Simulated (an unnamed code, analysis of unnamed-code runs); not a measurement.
## AlCl3 (C2/m): V_Cl (site 2), q = +1

Aim: the structure, spin and electronic states of V_Cl (site 2) in AlCl3 (C2/m) with charge +1. The model is a cell of 96 host atoms with 1 Cl taken out.

Program: the unnamed code. Level of theory: plane-wave PAW DFT, PBEsol; relaxation and single points of a defect supercell at fixed charge in a uniform background. Results are calculated unless marked as measured.

## 1. The starting structure

The cell holds 95 atoms: 24 Al and 71 Cl. Its edges and angles: a = 15.698 Å, b = 11.866 Å, c = 13.156 Å, α = 81.7°, β = 102.6°, γ = 79.1°. It derives from AlCl3 (space group C2/m). Nearest the centre at fractional (0.477, 0.702, 0.395): Al51 at 2.32 Å, Al57 at 2.32 Å, Cl93 at 3.14 Å, Cl14 at 3.30 Å, Cl16 at 3.30 Å, Cl39 at 3.30 Å, Cl41 at 3.30 Å, Cl75 at 3.41 Å. The cell carries charge +1.

The host's dielectric constants go in as inputs: (3.40, 3.40, 3.03) for the electrons alone, (6.45, 6.46, 3.66) with the ions, computed on the host (DFPT, PBEsol, on the LDA cell), and a cell off the functional's own equilibrium shifts the ionic part.

The cell's shortest repeat is 11.9 Å.

## 2. Relaxing the atoms, PBEsol

Each atom starts 0.08 Å or so off its site in a random direction. Forces are taken at the zone centre alone. The cell holds 1 electron fewer than the neutral one, with a uniform background that keeps it neutral on the whole.

qp1.relax_smeared/input.yaml

```yaml
crystal:
  lattice:
    - [11.86732138, 10.27623685, 0.00710038]
    - [-5.93366069, 10.27623685, -0.00355019]
    - [-1.9059097, 0.0, 6.29588]
  atoms:
    - { symbol: Al, position: [0.05554425, 0.11108849, 0.0] }
    - { symbol: Al, position: [0.05554425, 0.61108849, 0.0] }
    - { symbol: Al, position: [0.38887758, 0.27775516, 0.0] }
    - { symbol: Al, position: [0.38887758, 0.77775516, 0.0] }
    - { symbol: Al, position: [0.72221091, 0.44442182, 0.0] }
    - { symbol: Al, position: [0.72221091, 0.94442182, 0.0] }
    - { symbol: Al, position: [0.27778909, 0.05557818, 0.0] }
    - { symbol: Al, position: [0.27778909, 0.55557818, 0.0] }
    - { symbol: Al, position: [0.61112242, 0.22224484, 0.0] }
    - { symbol: Al, position: [0.61112242, 0.72224484, 0.0] }
    - { symbol: Al, position: [0.94445575, 0.38891151, 0.0] }
    - { symbol: Al, position: [0.94445575, 0.88891151, 0.0] }
    - { symbol: Cl, position: [0.2639311, 0.2360689, 0.78891446] }
    - { symbol: Cl, position: [0.2639311, 0.7360689, 0.78891446] }
    - { symbol: Cl, position: [0.59726443, 0.40273557, 0.78891446] }
    - { symbol: Cl, position: [0.59726443, 0.90273557, 0.78891446] }
    - { symbol: Cl, position: [0.93059776, 0.06940224, 0.78891446] }
    - { symbol: Cl, position: [0.93059776, 0.56940224, 0.78891446] }
    - { symbol: Cl, position: [0.06940224, 0.43059776, 0.21108554] }
    - { symbol: Cl, position: [0.06940224, 0.93059776, 0.21108554] }
    - { symbol: Cl, position: [0.40273557, 0.09726443, 0.21108554] }
    - { symbol: Cl, position: [0.40273557, 0.59726443, 0.21108554] }
    - { symbol: Cl, position: [0.7360689, 0.2639311, 0.21108554] }
    - { symbol: Cl, position: [0.7360689, 0.7639311, 0.21108554] }
    - { symbol: Cl, position: [0.30897185, 0.37068266, 0.21090902] }
    - { symbol: Cl, position: [0.30897185, 0.87068266, 0.21090902] }
    - { symbol: Cl, position: [0.64230518, 0.03734933, 0.21090902] }
    - { symbol: Cl, position: [0.64230518, 0.53734933, 0.21090902] }
    - { symbol: Cl, position: [0.97563851, 0.204016, 0.21090902] }
    - { symbol: Cl, position: [0.97563851, 0.704016, 0.21090902] }
    - { symbol: Cl, position: [0.14413116, 0.03552335, 0.78909098] }
    - { symbol: Cl, position: [0.14413116, 0.53552335, 0.78909098] }
    - { symbol: Cl, position: [0.47746449, 0.20219002, 0.78909098] }
    - { symbol: Cl, position: [0.47746449, 0.70219002, 0.78909098] }
    - { symbol: Cl, position: [0.81079783, 0.36885668, 0.78909098] }
    - { symbol: Cl, position: [0.81079783, 0.86885668, 0.78909098] }
    - { symbol: Cl, position: [0.02436149, 0.295984, 0.78909098] }
    - { symbol: Cl, position: [0.02436149, 0.795984, 0.78909098] }
    - { symbol: Cl, position: [0.35769482, 0.46265067, 0.78909098] }
    - { symbol: Cl, position: [0.35769482, 0.96265067, 0.78909098] }
    - { symbol: Cl, position: [0.69102815, 0.12931734, 0.78909098] }
    - { symbol: Cl, position: [0.69102815, 0.62931734, 0.78909098] }
    - { symbol: Cl, position: [0.18920217, 0.13114332, 0.21090902] }
    - { symbol: Cl, position: [0.18920217, 0.63114332, 0.21090902] }
    - { symbol: Cl, position: [0.52253551, 0.29780998, 0.21090902] }
    - { symbol: Cl, position: [0.52253551, 0.79780998, 0.21090902] }
    - { symbol: Cl, position: [0.85586884, 0.46447665, 0.21090902] }
    - { symbol: Cl, position: [0.85586884, 0.96447665, 0.21090902] }
  supercell: [1, 1, 2]
  defects: [{ vacancy: 33 }]
total_charge: 1
basis:
  ecutwfc: 420
  xc_grid: 2
hamiltonian:
  xc: pbesol
kpoints:
  mp_grid: { grid: [1, 1, 1] }
scf:
  occupations: { method: fermi_dirac, width: 0.01 }
  max_iter: 100
output:
  forces: true
  charged_corrections: { epsilon: [3.4, 3.4, 3.03], static_epsilon: [6.45, 6.46, 3.66] }
relax:
  f_tol: 0.01
  max_steps: 80
  random_displacement: { amplitude: 0.08, seed: 7 }
checkpoint:
  write: "../qp1.relax_smeared.run"
  compress: false
  write_wavefunctions: true
  write_every: 100000
```

Started as:

```console
dft run input.yaml --threads 4 --pin off --max-ram 7536MiB --backend cpu --events-out ev --progress --plain --runs-dir out
```

Numbers of over 12 decimals in the logs are rounded to 6 here.

What it wrote:

```text
[... repeated set-up lines and file paths are left out, and long positions are rounded to six places ...]
Engine: dft, aarch64-unknown-linux-gnu
Pseudopotentials: kind: paw
Pseudopotential: Al, paw, valence charge 3, recommended cutoff 420 eV (normal), Al.paw
Pseudopotential: Cl, paw, valence charge 7, recommended cutoff 420 eV (normal), Cl.paw
Functional definition: PBEsol
  exchange = pbesol_x
  correlation = pbesol_c
Crystal: 95 atoms, lattice volume = 2303.791 Å³
Basis set: ecut = 420 eV, 45039 PW (Γ), exchange–correlation on 216×160×180 points (8 copies of the dense FFT grid, shifted against one another)
Bands: 379, of which v1, the nominal top of the filled ones, is band 284 counted from 1 (283 counted from 0)
Symmetry: 1 space group operations
k-points: 1
Non-local potential: Al, projectors of the file, l = 0: 2, l = 1: 2, l = 2: 1
Non-local potential: Cl, projectors of the file, l = 0: 2, l = 1: 2, l = 2: 2
PAW form: soft (Blöchl's): semilocal exchange-correlation on the pseudo side does not see the compensation charge
PAW frozen core: Al, regenerated for the run's functional, and the local potential with it (the file was generated under x = pbe(κ = 0.804, μ = 0.219515), c = pbe(β = 0.066725))
PAW frozen core: Cl, regenerated for the run's functional, and the local potential with it (the file was generated under x = pbe(κ = 0.804, μ = 0.219515), c = pbe(β = 0.066725))
PAW one-centre angular grid: Al, 110 points (default); XC on 64 Gauss nodes
PAW one-centre angular grid: Cl, 110 points (default); XC on 64 Gauss nodes
Initial density: superposition of atomic densities (neutral atoms scaled as one to the charged cell's electrons: chi_scale 0, normalization atom), corrected by the library's trained network
Initial wavefunctions: pseudopotential atomic-orbital guess
Functional: x = pbesol(κ = 0.804, μ = 0.123457), c = pbesol(β = 0.046)
SCF iter   1: F=—  HF=-88052.090063 eV  |F-HF|=—  |Δ(HF+E_count)|=         —  Δρ=3.59e-3  dr2=9.25e-1  ethr=1.77e-3  ⟨swp⟩=7.0  Hψ=1744  notcnv=0  defer=68
preconditioner: auto → Resta (q_TF=auto, 2.160 Å⁻¹)  ε∞=3.2  [insulator: Δε(μ)=2.544 eV  Ē_g=12.357 eV  σ=0.010 eV  W_gap=1.00  n_scr=394 (ndim 8)  ℏωp=18.4 eV  f_vac=0.109  D(μ)=0.00/eV (n_scr^D=0)  ε∞_Penn≈3.2]
SCF iter   2: F=—  HF=-88051.890341 eV  |F-HF|=—  |Δ(HF+E_count)|=   2.00e-1  Δρ=1.80e-3  dr2=2.28e-1  ethr=1.63e-4  ⟨swp⟩=4.0  Hψ=726  notcnv=0  defer=91
SCF iter   3: F=—  HF=-88051.828840 eV  |F-HF|=—  |Δ(HF+E_count)|=   6.15e-2  Δρ=4.99e-4  dr2=2.22e-2  ethr=4.01e-5  ⟨swp⟩=4.0  Hψ=581  notcnv=0  defer=91
SCF iter   4: F=—  HF=-88051.827180 eV  |F-HF|=—  |Δ(HF+E_count)|=   1.66e-3  Δρ=1.63e-4  dr2=1.86e-3  ethr=3.91e-6  ⟨swp⟩=3.0  Hψ=580  notcnv=0  defer=91
SCF iter   5: F=—  HF=-88051.827148 eV  |F-HF|=—  |Δ(HF+E_count)|=   3.18e-5  Δρ=7.60e-5  dr2=3.41e-4  ethr=3.28e-7  ⟨swp⟩=3.0  Hψ=724  notcnv=0  defer=91
SCF iter   6: F=—  HF=-88051.827258 eV  |F-HF|=—  |Δ(HF+E_count)|=   1.10e-4  Δρ=2.14e-5  dr2=2.19e-5  ethr=6.00e-8  ⟨swp⟩=2.0  Hψ=573  notcnv=0  defer=91
SCF iter   7: F=—  HF=-88051.827279 eV  |F-HF|=—  |Δ(HF+E_count)|=   2.09e-5  Δρ=7.19e-6  dr2=2.52e-6  ethr=4.40e-10  ⟨swp⟩=3.0  Hψ=1249  notcnv=0
SCF iter   8: F=-88051.827280 eV  HF=-88051.827280 eV  |F-HF|=1.49e-7  |Δ(HF+E_count)|=   1.01e-6  Δρ=2.38e-6  dr2=2.54e-7  ethr=4.40e-10  ⟨swp⟩=4.0  Hψ=1104  notcnv=0
SCF 1 converged in 8 iterations: F = -88051.827280 eV  dr2 = 2.54e-7
  greatest PAW one-centre occupation: 0.910 electrons in one spin orbital (limit 2), on the Cl atom at site 92 (counted from 0), in its partial waves of l = 0
relax step   1: F+E_penalty+E_count = -88051.82728028 eV  Δ(F+E_penalty+E_count) = +0.000e0 eV  max|allowed force component| = 2.839e0 eV/Å  Δτ_max = 0.0000 Å  (8 SCF iters, dr2 threshold 2.50e-6 eV, accepted)
[... the SCF cycles and remarks between the steps are left out from here to the last step ...]
relax step   2: F+E_penalty+E_count = -88054.31394778 eV  Δ(F+E_penalty+E_count) = -2.487e0 eV  max|allowed force component| = 1.524e0 eV/Å  Δτ_max = 0.1999 Å  (6 SCF iters, dr2 threshold 1.00e-4 eV, accepted)
relax step   3: F+E_penalty+E_count = -88055.28336657 eV  Δ(F+E_penalty+E_count) = -9.694e-1 eV  max|allowed force component| = 3.917e-1 eV/Å  Δτ_max = 0.2000 Å  (6 SCF iters, dr2 threshold 1.00e-4 eV, accepted)
relax step   4: F+E_penalty+E_count = -88055.40978752 eV  Δ(F+E_penalty+E_count) = -1.264e-1 eV  max|allowed force component| = 1.258e-1 eV/Å  Δτ_max = 0.0958 Å  (5 SCF iters, dr2 threshold 1.01e-5 eV, accepted)
relax step   5: F+E_penalty+E_count = -88055.41468092 eV  Δ(F+E_penalty+E_count) = -4.893e-3 eV  max|allowed force component| = 2.559e-2 eV/Å  Δτ_max = 0.0573 Å  (5 SCF iters, dr2 threshold 1.05e-6 eV, accepted)
SCF iter   1: F=—  HF=-88055.415915 eV  |F-HF|=—  |Δ(HF+E_count)|=         —  Δρ=2.35e-4  dr2=9.13e-4  ethr=1.42e-6  ⟨swp⟩=5.0  Hψ=1059  notcnv=0  defer=87
SCF iter   2: F=—  HF=-88055.415768 eV  |F-HF|=—  |Δ(HF+E_count)|=   1.47e-4  Δρ=1.21e-4  dr2=2.27e-4  ethr=1.61e-7  ⟨swp⟩=1.0  Hψ=436  notcnv=0  defer=86
SCF iter   3: F=—  HF=-88055.415782 eV  |F-HF|=—  |Δ(HF+E_count)|=   1.33e-5  Δρ=1.93e-5  dr2=1.08e-5  ethr=4.00e-8  ⟨swp⟩=2.0  Hψ=487  notcnv=0  defer=86
SCF iter   4: F=—  HF=-88055.415412 eV  |F-HF|=—  |Δ(HF+E_count)|=   3.70e-4  Δρ=5.16e-6  dr2=9.93e-7  ethr=1.90e-9  ⟨swp⟩=2.0  Hψ=573  notcnv=0  defer=86
SCF iter   5: F=—  HF=-88055.415412 eV  |F-HF|=—  |Δ(HF+E_count)|=   3.91e-7  Δρ=1.67e-6  dr2=1.22e-7  ethr=1.75e-10  ⟨swp⟩=2.0  Hψ=576  notcnv=0  defer=86
SCF iter   6: F=-88055.415412 eV  HF=-88055.415412 eV  |F-HF|=9.52e-9  |Δ(HF+E_count)|=   5.31e-8  Δρ=4.86e-7  dr2=1.03e-8  ethr=1.76e-11  ⟨swp⟩=4.0  Hψ=952  notcnv=0
SCF 6 converged in 6 iterations: F = -88055.415412 eV  dr2 = 1.03e-8
relax step   6: F+E_penalty+E_count = -88055.41541229 eV  Δ(F+E_penalty+E_count) = -7.314e-4 eV  max|allowed force component| = 6.473e-3 eV/Å  Δτ_max = 0.0153 Å  (6 SCF iters, accepted)
NSCF: frozen V_eff on 1 k-points
the band table was solved once a step of the walk had ended and its energy, with any forces and stress, was formed, with the checks that follow a solve (1747 applications of the Hamiltonian). They found nothing against the state; [...]
SCF converged after 6 iterations
Free energy (F): -88055.415412 eV
Harris-Foulkes:  -88055.415412 eV  (|F-HF|=9.52e-9)
Internal energy: -88055.415412 eV  (E = F + TS)
E sigma→0 (E₀):  -88055.415412 eV
Fermi energy:    3.607378 eV
--- Per-component energies (eV) ---
  E_band       = -2088.038816
  E_kinetic    = 12035.521456
  E_local      = -21710.522105  (includes V_loc(G=0)·N_el)
  E_nonlocal   = 2270.385109
  E_hartree    = 7263.163559
  E_xc         = -8475.131662
  E_vxc        = -9326.752887  (∫ρ·V_xc dr)
  E_paw        = -56469.950644  (= ΣΔE_a)
  E_vpaw       = 116.995339  (= ΣTr[D̂ρ^β])
  E_aug_tail   = 0.006626  (compensation charges beyond the density's cutoff)
  E_ewald      = -22974.915768
  E_core_change = 6.028016  (= ΣΔE_core)
  E_smearing   = -0.000000  (= −TS)
  E_closure    = -0.000000  (closes the sum)
  E_deformation_potential = 9.376174  (in the stress; not in F)
  Σ components = -88055.415412   (vs F -88055.415412, Δ=0.00e0)
--- Forces (eV/Å), atoms counted from 1 ---
  atom   1  Al     0.00466154     0.00182038    -0.00041158
  atom   2  Al     0.00504787     0.00470551    -0.00111643
  [... 11 atoms left out ...]
  atom  14  Cl     0.00108952    -0.00008599     0.00059313
  [... 1 atom left out ...]
  atom  16  Cl     0.00107902    -0.00010812     0.00454854
  [... 21 atoms left out ...]
  atom  38  Cl     0.00105869     0.00103865     0.00040329
  atom  39  Cl     0.00010783    -0.00272980     0.00473343
  [... 1 atom left out ...]
  atom  41  Cl    -0.00086319     0.00049863    -0.00037552
  [... 9 atoms left out ...]
  atom  51  Al    -0.00363302    -0.00103777    -0.00508089
  [... 5 atoms left out ...]
  atom  57  Al    -0.00206437     0.00382027    -0.00138496
  [... 11 atoms left out ...]
  atom  69  Cl    -0.00039697     0.00218483    -0.00072427
  [... 5 atoms left out ...]
  atom  75  Cl    -0.00104041     0.00110036    -0.00156531
  [... 17 atoms left out ...]
  atom  93  Cl     0.00411077    -0.00021159    -0.00117547
  [... 2 atoms left out ...]
  max |Σ_I F_I| component: 3.64e-5 eV/Å
--- Charged-cell corrections in eV (Makov–Payne, q = +1.000 e, ε = [6.450, 6.460, 3.660]) ---
  F (periodic)     = -88055.415412  (uncorrected; the corrections below are reported, never added to it)
  E_corr1          = +0.280468  (monopole, q²α_M/2ε̄L, of the cell on which ε is isotropic)
  F Makov-Payne    = -88055.134944  (F + E_corr1; no measured alignment; for a localised charge, not one spread in a band: unchecked)
  no potential alignment in this run, which stands beside a crystal: run the host's input off dft write-host-input, and read the two finished runs by dft place-levels (neither reads a slab, a wire or a sheet, whose cell leaves a vacuum)
--- Band table (eV) ---
  k-point 0: bands = ["-13.7685", "-13.5851", "-13.4136", "-13.3258", [... 371 left out ...] "10.1758", "10.1893", "10.2192", "10.2365"]
--- Relaxed structure (6 steps of the walk, 6 accepted, 0 SCFs on fresh bases) ---
  F+E_penalty+E_count = -88055.41541229 eV   max|allowed force component| = 6.473e-3 eV/Å
  atoms:
    - { symbol: Al, position: [0.055722, 0.110490, -0.000124] }
    - { symbol: Al, position: [0.055741, 0.610424, -0.000289] }
    [... 11 atoms left out ...]
    - { symbol: Cl, position: [0.270122, 0.731693, 0.390683] }
    [... 1 atom left out ...]
    - { symbol: Cl, position: [0.603222, 0.893485, 0.401538] }
    [... 21 atoms left out ...]
    - { symbol: Cl, position: [0.359061, 0.460149, 0.394721] }
    - { symbol: Cl, position: [0.354823, 0.955188, 0.400990] }
    [... 1 atom left out ...]
    - { symbol: Cl, position: [0.682209, 0.629134, 0.390260] }
    [... 9 atoms left out ...]
    - { symbol: Al, position: [0.369558, 0.783542, 0.514248] }
    [... 5 atoms left out ...]
    - { symbol: Al, position: [0.636237, 0.716951, 0.514446] }
    [... 11 atoms left out ...]
    - { symbol: Cl, position: [0.401044, 0.596346, 0.604325] }
    [... 5 atoms left out ...]
    - { symbol: Cl, position: [0.643223, 0.535670, 0.603997] }
    [... 17 atoms left out ...]
    - { symbol: Cl, position: [0.517751, 0.784995, 0.583945] }
    [... 2 atoms left out ...]
```

Wall time 2.1 min (4 threads of Arm Neoverse V1, shared host); peak memory 2.6 GiB; 8.2 min of CPU time.

Relaxation path:

| step | energy less that of the first step (eV) | largest force component (eV/Å) |
| --- | --- | --- |
| 1 | 0.0000 | 2.8393 |
| 2 | -2.4867 | 1.5243 |
| 3 | -3.4561 | 0.3917 |
| 4 | -3.5825 | 0.1258 |
| 5 | -3.5874 | 0.0256 |
| 6 | -3.5881 | 0.0065 |

The atoms that moved most (Å, from the sites as typed, ahead of the random displacement, the mean shift of all atoms taken out):

| atom | dx | dy | dz | length |
| --- | --- | --- | --- | --- |
| Al51 | -0.324 | -0.135 | 0.180 | 0.394 |
| Al57 | 0.268 | 0.208 | 0.183 | 0.385 |
| Cl93 | 0.095 | -0.177 | -0.270 | 0.337 |
| Cl73 | -0.153 | -0.007 | 0.170 | 0.229 |
| Cl71 | 0.074 | 0.116 | 0.180 | 0.227 |
| Cl41 | -0.093 | -0.088 | -0.054 | 0.139 |
| Cl39 | -0.021 | -0.102 | 0.082 | 0.132 |
| Cl16 | 0.092 | -0.030 | 0.090 | 0.132 |

The largest force component ends at 0.0065 eV/Å, within the tolerance of 0.01 eV/Å. The energy fell by 3.59 eV, counted from the randomly displaced start.

The atoms nearest to the centre after the run:

| atom | distance (Å) |
| --- | --- |
| Al57 | 2.694 |
| Al51 | 2.696 |
| Cl93 | 2.798 |
| Cl41 | 3.182 |
| Cl14 | 3.196 |
| Cl39 | 3.269 |
| Cl16 | 3.276 |
| Cl75 | 3.408 |
| Cl69 | 3.413 |

(Continued in part 2 of 2.)

[Logs are printed without paths, hosts, clocks, repeated set-up lines and the standing remarks that a program may print on its own settings, such as how far it seeks lower states.]

[Hosts, paths, dates, database ids (printed as entryN), source tags and the programs' standing remarks are cut or masked in the printed files.]

[A defect's name tells the site on which it was built; relaxed atoms can leave that site.]

[For some hosts the program warned that the k-mesh of the response run may be too coarse for force constants and the static dielectric constant; such warnings are not shown here.]
